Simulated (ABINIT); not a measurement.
# Au (Gold): phonons and their coupling to the electrons

Aim: phonons of metallic Au (Gold) and how strongly they couple to the electrons.

Calculated with ABINIT 10.8.3; DFT LDA, scalar-relativistic, plane waves, PseudoDojo norm-conserving pseudopotentials.

The database entry behind the starting cell differs from later determinations by our own check (0.1 to 0.3 % short, probably kX units), so it need not match the best structure at ambient conditions.

## 1. Set-up

Symmetry: Fm-3m, No. 225, cubic system. The conventional cell has a = 4.070 Å, b = 4.070 Å, c = 4.070 Å, α = 90.00°, β = 90.00°, γ = 90.00°. Nearest to Au lie 12 Au at 2.88 Å.

Structure file:

```cif
data_structure
_symmetry_space_group_name_H-M 'P 1'
_symmetry_Int_Tables_number 1
_cell_length_a 2.8779
_cell_length_b 2.8779
_cell_length_c 2.8779
_cell_angle_alpha 60.000
_cell_angle_beta 60.000
_cell_angle_gamma 60.000
_cell_volume 16.85
loop_
_atom_site_label
_atom_site_type_symbol
_atom_site_fract_x
_atom_site_fract_y
_atom_site_fract_z
_atom_site_occupancy
Au1 Au 0.00000 0.00000 0.00000 1
```

## 2. A first look

A first run with smearing and empty bands tells whether the crystal has a gap, which decides between fixed occupations and smearing later on.

File probe.abi:

```
# ground state
tolvrs 1.0d-08
prtden 1
prtwf 1

# basis, mesh and filling
ecut 32.0
ngkpt 8 8 8
nshiftk 1
shiftk 0.0 0.0 0.0
istwfk *1
occopt 7
tsmear 0.005
nband 16
nstep 100
diemac 9.0
prtebands 0
prtgsr 0

# cell and atoms
acell 3*1.0 Angstrom
rprim 
    0.0 2.035 2.035
    2.035 0.0 2.035
    2.035 2.035 0.0
ntypat 1
znucl 79
natom 1
typat 1
xred 
    0.0 0.0 0.0
pp_dirpath "./pseudo"
pseudos "Au.upf"
```

Launch:

```console
OMP_NUM_THREADS=1 mpirun -n 8 abinit probe.abi > probe.log
```

Numbers of over 12 decimals in the logs are rounded to 6 here.

probe.abo, the main output file:

```text
[banners, grids, parts of the stress and lines that vanish by symmetry left out]
- input  file    -> probe.abi
- output file    -> probe.abo
- root for input  files -> probei
[...]
Symmetries : space group Fm -3 m (#225); Bravais cF (face-center cubic)
[...]
mpw =         995          nfft =       27000          nkpt =          29
[...]
== DATASET  1 ==================================================================
[...]
cutoff_energies: {ecut:  32.0, pawecutdg:  -1.0, }
[...]
ETOT  1  -147.50432668830    -1.475E+02 8.990E-02 6.572E+01
 ETOT  2  -147.53654949982    -3.222E-02 1.475E-02 5.649E+01
 ETOT  3  -147.55230699317    -1.576E-02 6.218E-03 1.600E-02
 ETOT  4  -147.55232178326    -1.479E-05 1.377E-03 1.097E-04
 ETOT  5  -147.55232179572    -1.246E-08 4.027E-04 5.750E-06
 ETOT  6  -147.55232179721    -1.491E-09 4.070E-04 2.768E-09
 At SCF step    6       vres2   =  2.77E-09 < tolvrs=  1.00E-08 =>converged.
[...]
sigma(1 1)=  1.40103697E-04  sigma(3 2)=  0.00000000E+00
  sigma(2 2)=  1.40103697E-04  sigma(3 1)=  0.00000000E+00
  sigma(3 3)=  1.40103697E-04  sigma(2 1)=  0.00000000E+00
[...]
convergence: {deltae: -1.491E-09, res2:  2.768E-09, residm:  4.070E-04, diffor: null, }
etotal    :  -1.47552322E+02
[...]
sigma(1 1)=  1.40103697E-04  sigma(3 2)=  0.00000000E+00
  sigma(2 2)=  1.40103697E-04  sigma(3 1)=  0.00000000E+00
  sigma(3 3)=  1.40103697E-04  sigma(2 1)=  0.00000000E+00
[...]
- sigma(1 1)=  4.12199307E+00  sigma(3 2)=  0.00000000E+00
- sigma(2 2)=  4.12199307E+00  sigma(3 1)=  0.00000000E+00
- sigma(3 3)=  4.12199307E+00  sigma(2 1)=  0.00000000E+00
[...]
fcart     -0.0000000000E+00 -0.0000000000E+00 -0.0000000000E+00
           strten      1.4010369689E-04  1.4010369689E-04  1.4010369689E-04
================================================================================

[key lines of the parts left out:]
pressure_GPa:  -4.1220E+00
```

Elapsed: 3.1 s, on 8 MPI ranks of AMD EPYC 9B14 (Zen 4), shared host.

Numbers from this step:

```
volume per atom   : 16.85 Å³
pressure          : -4.122 GPa
gap on the k-mesh : 0 eV
```

No gap opens on this mesh, so smearing is kept; the printed pressure holds the stress of the finite basis too.

## 3. Relaxation

The harmonic expansion needs vanishing forces, and a free crystal bears no stress, so cell and atoms are brought to rest. Stress is more sensitive to the basis than forces are: the last 3 Ha under the cutoff are smoothed with ecutsm, and the cutoff is raised above that of the later runs.

File relax.abi:

```
# relaxation
ionmov 2
optcell 2
dilatmx 1.08
ntime 40
tolmxf 1.0d-05
tolvrs 1.0d-14
prtwf 0
prtden 0
chksymtnons 0

# basis, mesh and filling
ecut 40.0
ecutsm 3.0
ngkpt 12 12 12
nshiftk 1
shiftk 0.0 0.0 0.0
istwfk *1
occopt 7
tsmear 0.01
nband 16
nstep 100
diemac 1000000.0
prtebands 0
prtgsr 0

# cell and atoms
acell 3*1.0 Angstrom
rprim 
    0.0 2.035 2.035
    2.035 0.0 2.035
    2.035 2.035 0.0
ntypat 1
znucl 79
natom 1
typat 1
xred 
    0.0 0.0 0.0
pp_dirpath "./pseudo"
pseudos "Au.upf"
```

Launch:

```console
OMP_NUM_THREADS=1 mpirun -n 8 abinit relax.abi > relax.log
```

relax.abo, the main output file:

```text
[banners, grids, parts of the stress and lines that vanish by symmetry left out]
- input  file    -> relax.abi
- output file    -> relax.abo
- root for input  files -> relaxi
[...]
Symmetries : space group Fm -3 m (#225); Bravais cF (face-center cubic)
[...]
mpw =        1759          nfft =       46656          nkpt =          72
[...]
== DATASET  1 ==================================================================
[...]
cutoff_energies: {ecut:  40.0, pawecutdg:  -1.0, }
[...]
ETOT  1  -147.50605077742    -1.475E+02 1.118E-01 1.088E+02
 ETOT  2  -147.54198057538    -3.593E-02 2.758E-02 7.427E+01
 ETOT  3  -147.55413095675    -1.215E-02 2.241E-03 1.268E-02
 ETOT  4  -147.55413482386    -3.867E-06 2.385E-03 7.410E-04
 ETOT  5  -147.55413489874    -7.488E-08 3.743E-03 1.085E-06
[...]
At SCF step    9       vres2   =  3.92E-15 < tolvrs=  1.00E-14 =>converged.
[...]
sigma(1 1)=  1.15407877E-04  sigma(3 2)=  0.00000000E+00
  sigma(2 2)=  1.15407877E-04  sigma(3 1)=  0.00000000E+00
  sigma(3 3)=  1.15407877E-04  sigma(2 1)=  0.00000000E+00
[...]
convergence: {deltae: -5.116E-13, res2:  3.916E-15, residm:  1.736E-04, diffor: null, }
etotal    :  -1.47554135E+02
[...]
ETOT  1  -147.55164454450    -1.476E+02 5.802E-01 1.786E+01
[...]
At SCF step    9       vres2   =  1.00E-16 < tolvrs=  1.00E-14 =>converged.
[...]
sigma(1 1)=  5.16541170E-05  sigma(3 2)=  0.00000000E+00
  sigma(2 2)=  5.16541170E-05  sigma(3 1)=  0.00000000E+00
  sigma(3 3)=  5.16541170E-05  sigma(2 1)=  0.00000000E+00
[...]
convergence: {deltae:  1.705E-12, res2:  1.004E-16, residm:  1.080E-04, diffor: null, }
etotal    :  -1.47554234E+02
[...]
ETOT  1  -147.55264076856    -1.476E+02 7.164E-02 1.121E+01
[...]
At SCF step    9       vres2   =  3.05E-17 < tolvrs=  1.00E-14 =>converged.
[...]
sigma(1 1)= -2.07946316E-06  sigma(3 2)=  0.00000000E+00
  sigma(2 2)= -2.07946316E-06  sigma(3 1)=  0.00000000E+00
  sigma(3 3)= -2.07946316E-06  sigma(2 1)=  0.00000000E+00
[...]
convergence: {deltae:  2.842E-13, res2:  3.050E-17, residm:  5.758E-06, diffor: null, }
etotal    :  -1.47554257E+02
[...]
ETOT  1  -147.55425458428    -1.476E+02 5.127E-06 1.668E-02
[...]
ETOT  6  -147.55425699322    -2.501E-12 6.544E-07 2.592E-12
 ETOT  7  -147.55425699321     5.258E-12 7.803E-07 4.597E-15
 At SCF step    7       vres2   =  4.60E-15 < tolvrs=  1.00E-14 =>converged.
[...]
sigma(1 1)=  3.46079025E-08  sigma(3 2)=  0.00000000E+00
  sigma(2 2)=  3.46079025E-08  sigma(3 1)=  0.00000000E+00
  sigma(3 3)=  3.46079025E-08  sigma(2 1)=  0.00000000E+00
[...]
convergence: {deltae:  5.258E-12, res2:  4.597E-15, residm:  7.803E-07, diffor: null, }
etotal    :  -1.47554257E+02
[...]
At Broyd/MD step   4, gradients are converged :
[...]
sigma(1 1)=  3.46079025E-08  sigma(3 2)=  0.00000000E+00
  sigma(2 2)=  3.46079025E-08  sigma(3 1)=  0.00000000E+00
  sigma(3 3)=  3.46079025E-08  sigma(2 1)=  0.00000000E+00
[...]
- sigma(1 1)=  1.01819964E-03  sigma(3 2)=  0.00000000E+00
- sigma(2 2)=  1.01819964E-03  sigma(3 1)=  0.00000000E+00
- sigma(3 3)=  1.01819964E-03  sigma(2 1)=  0.00000000E+00
[...]
fcart     -0.0000000000E+00 -0.0000000000E+00 -0.0000000000E+00
           strten      3.4607902474E-08  3.4607902495E-08  3.4607902481E-08
================================================================================

[key lines of the parts left out:]
pressure_GPa:  -1.0182E-03
Total energy (etotal) [Ha]= -1.47554256993214E+02
```

It took 28 s on 8 MPI ranks; 3.7 min of CPU time.

The steps of the relaxation:

```
step  energy less that of the first step (eV)  largest force (eV/Å)  volume (Å³)
   1                                   0.0000                0.0000        16.85
   2                                  -0.0027                0.0000        16.68
   3                                  -0.0033                0.0000        16.54
   4                                  -0.0033                0.0000        16.55
```

```
conventional cell, symmetrised  before  after  change
                         a (Å)   4.070  4.045  -0.6 %
                         b (Å)   4.070  4.045  -0.6 %
                         c (Å)   4.070  4.045  -0.6 %
              volume (Å³/atom)   16.85  16.55  -1.8 %
```

Final coordinates:

```xyz
1
Lattice="0.0000 2.0226 2.0226 2.0226 0.0000 2.0226 2.0226 2.0226 0.0000" Properties=species:S:1:pos:R:3 pbc="T T T"
Au    0.0000    0.0000    0.0000
```

Read from the output:

* volume per atom: 16.55 Å³
* pressure: -0.001018 GPa

The volume changes by -1.8 % in this run and stands -1.8 % from the first cell.

## 4. Self-consistent run for the response

First-order wavefunctions inherit every error of the ground state, hence the very tight tolvrs. Smearing stays on, as the first look found no gap above 0.3 eV.

File gs.abi:

```
# ground state
tolvrs 1.0d-16
prtden 1
prtwf 1

# basis, mesh and filling
ecut 32.0
ngkpt 12 12 12
nshiftk 1
shiftk 0.0 0.0 0.0
istwfk *1
occopt 7
tsmear 0.01
nband 16
nstep 100
diemac 1000000.0
prtebands 0
prtgsr 0

# cell and atoms
acell 3*1.0 Angstrom
rprim 
    0.0 2.022567032 2.022567032
    2.022567032 0.0 2.022567032
    2.022567032 2.022567032 0.0
ntypat 1
znucl 79
natom 1
typat 1
xred 
    0.0 0.0 0.0
pp_dirpath "./pseudo"
pseudos "Au.upf"
```

Launch:

```console
OMP_NUM_THREADS=1 mpirun -n 8 abinit gs.abi > gs.log
```

gs.abo, the main output file:

```text
[banners, grids, parts of the stress and lines that vanish by symmetry left out]
- input  file    -> gs.abi
- output file    -> gs.abo
- root for input  files -> gsi
[...]
Symmetries : space group Fm -3 m (#225); Bravais cF (face-center cubic)
[...]
mpw =         982          nfft =       27000          nkpt =          72
[...]
== DATASET  1 ==================================================================
[...]
cutoff_energies: {ecut:  32.0, pawecutdg:  -1.0, }
[...]
ETOT  1  -147.50982235762    -1.475E+02 1.185E-01 6.518E+01
 ETOT  2  -147.54103023882    -3.121E-02 1.087E-02 4.574E+01
 ETOT  3  -147.55376767241    -1.274E-02 2.639E-03 2.730E-03
 ETOT  4  -147.55377068515    -3.013E-06 2.547E-03 2.605E-04
 ETOT  5  -147.55377072583    -4.069E-08 6.687E-04 1.434E-06
[...]
ETOT  9  -147.55377072614    -1.137E-12 4.743E-04 2.951E-16
 ETOT 10  -147.55377072614    -2.956E-12 3.098E-04 4.004E-19
 At SCF step   10       vres2   =  4.00E-19 < tolvrs=  1.00E-16 =>converged.
[...]
sigma(1 1)=  5.71075213E-05  sigma(3 2)=  0.00000000E+00
  sigma(2 2)=  5.71075213E-05  sigma(3 1)=  0.00000000E+00
  sigma(3 3)=  5.71075213E-05  sigma(2 1)=  0.00000000E+00
[...]
convergence: {deltae: -2.956E-12, res2:  4.004E-19, residm:  3.098E-04, diffor: null, }
etotal    :  -1.47553771E+02
[...]
sigma(1 1)=  5.71075213E-05  sigma(3 2)=  0.00000000E+00
  sigma(2 2)=  5.71075213E-05  sigma(3 1)=  0.00000000E+00
  sigma(3 3)=  5.71075213E-05  sigma(2 1)=  0.00000000E+00
[...]
- sigma(1 1)=  1.68016128E+00  sigma(3 2)=  0.00000000E+00
- sigma(2 2)=  1.68016128E+00  sigma(3 1)=  0.00000000E+00
- sigma(3 3)=  1.68016128E+00  sigma(2 1)=  0.00000000E+00
[...]
fcart     -0.0000000000E+00 -0.0000000000E+00 -0.0000000000E+00
           strten      5.7107521306E-05  5.7107521306E-05  5.7107521306E-05
================================================================================

[key lines of the parts left out:]
pressure_GPa:  -1.6802E+00
```

The job ended after 5.7 s (8 MPI ranks; 44 s of CPU time).

Read from the output:

```
pressure : -1.680 GPa
```

The cell stands at -1.7 GPa: the relaxation ran with a smoothed and higher cutoff, and the difference is a stress of the finite basis.

[end of part 1 of 5]

[Host names and launcher messages were left out of these logs when they were recorded.]

[Logs are printed without paths, hosts, clocks, repeated set-up lines and the standing remarks that a program may print on its own settings, such as how far it seeks lower states.]

[Hosts, paths, dates, database ids (printed as entryN), source tags and the programs' standing remarks are cut or masked in the printed files.]
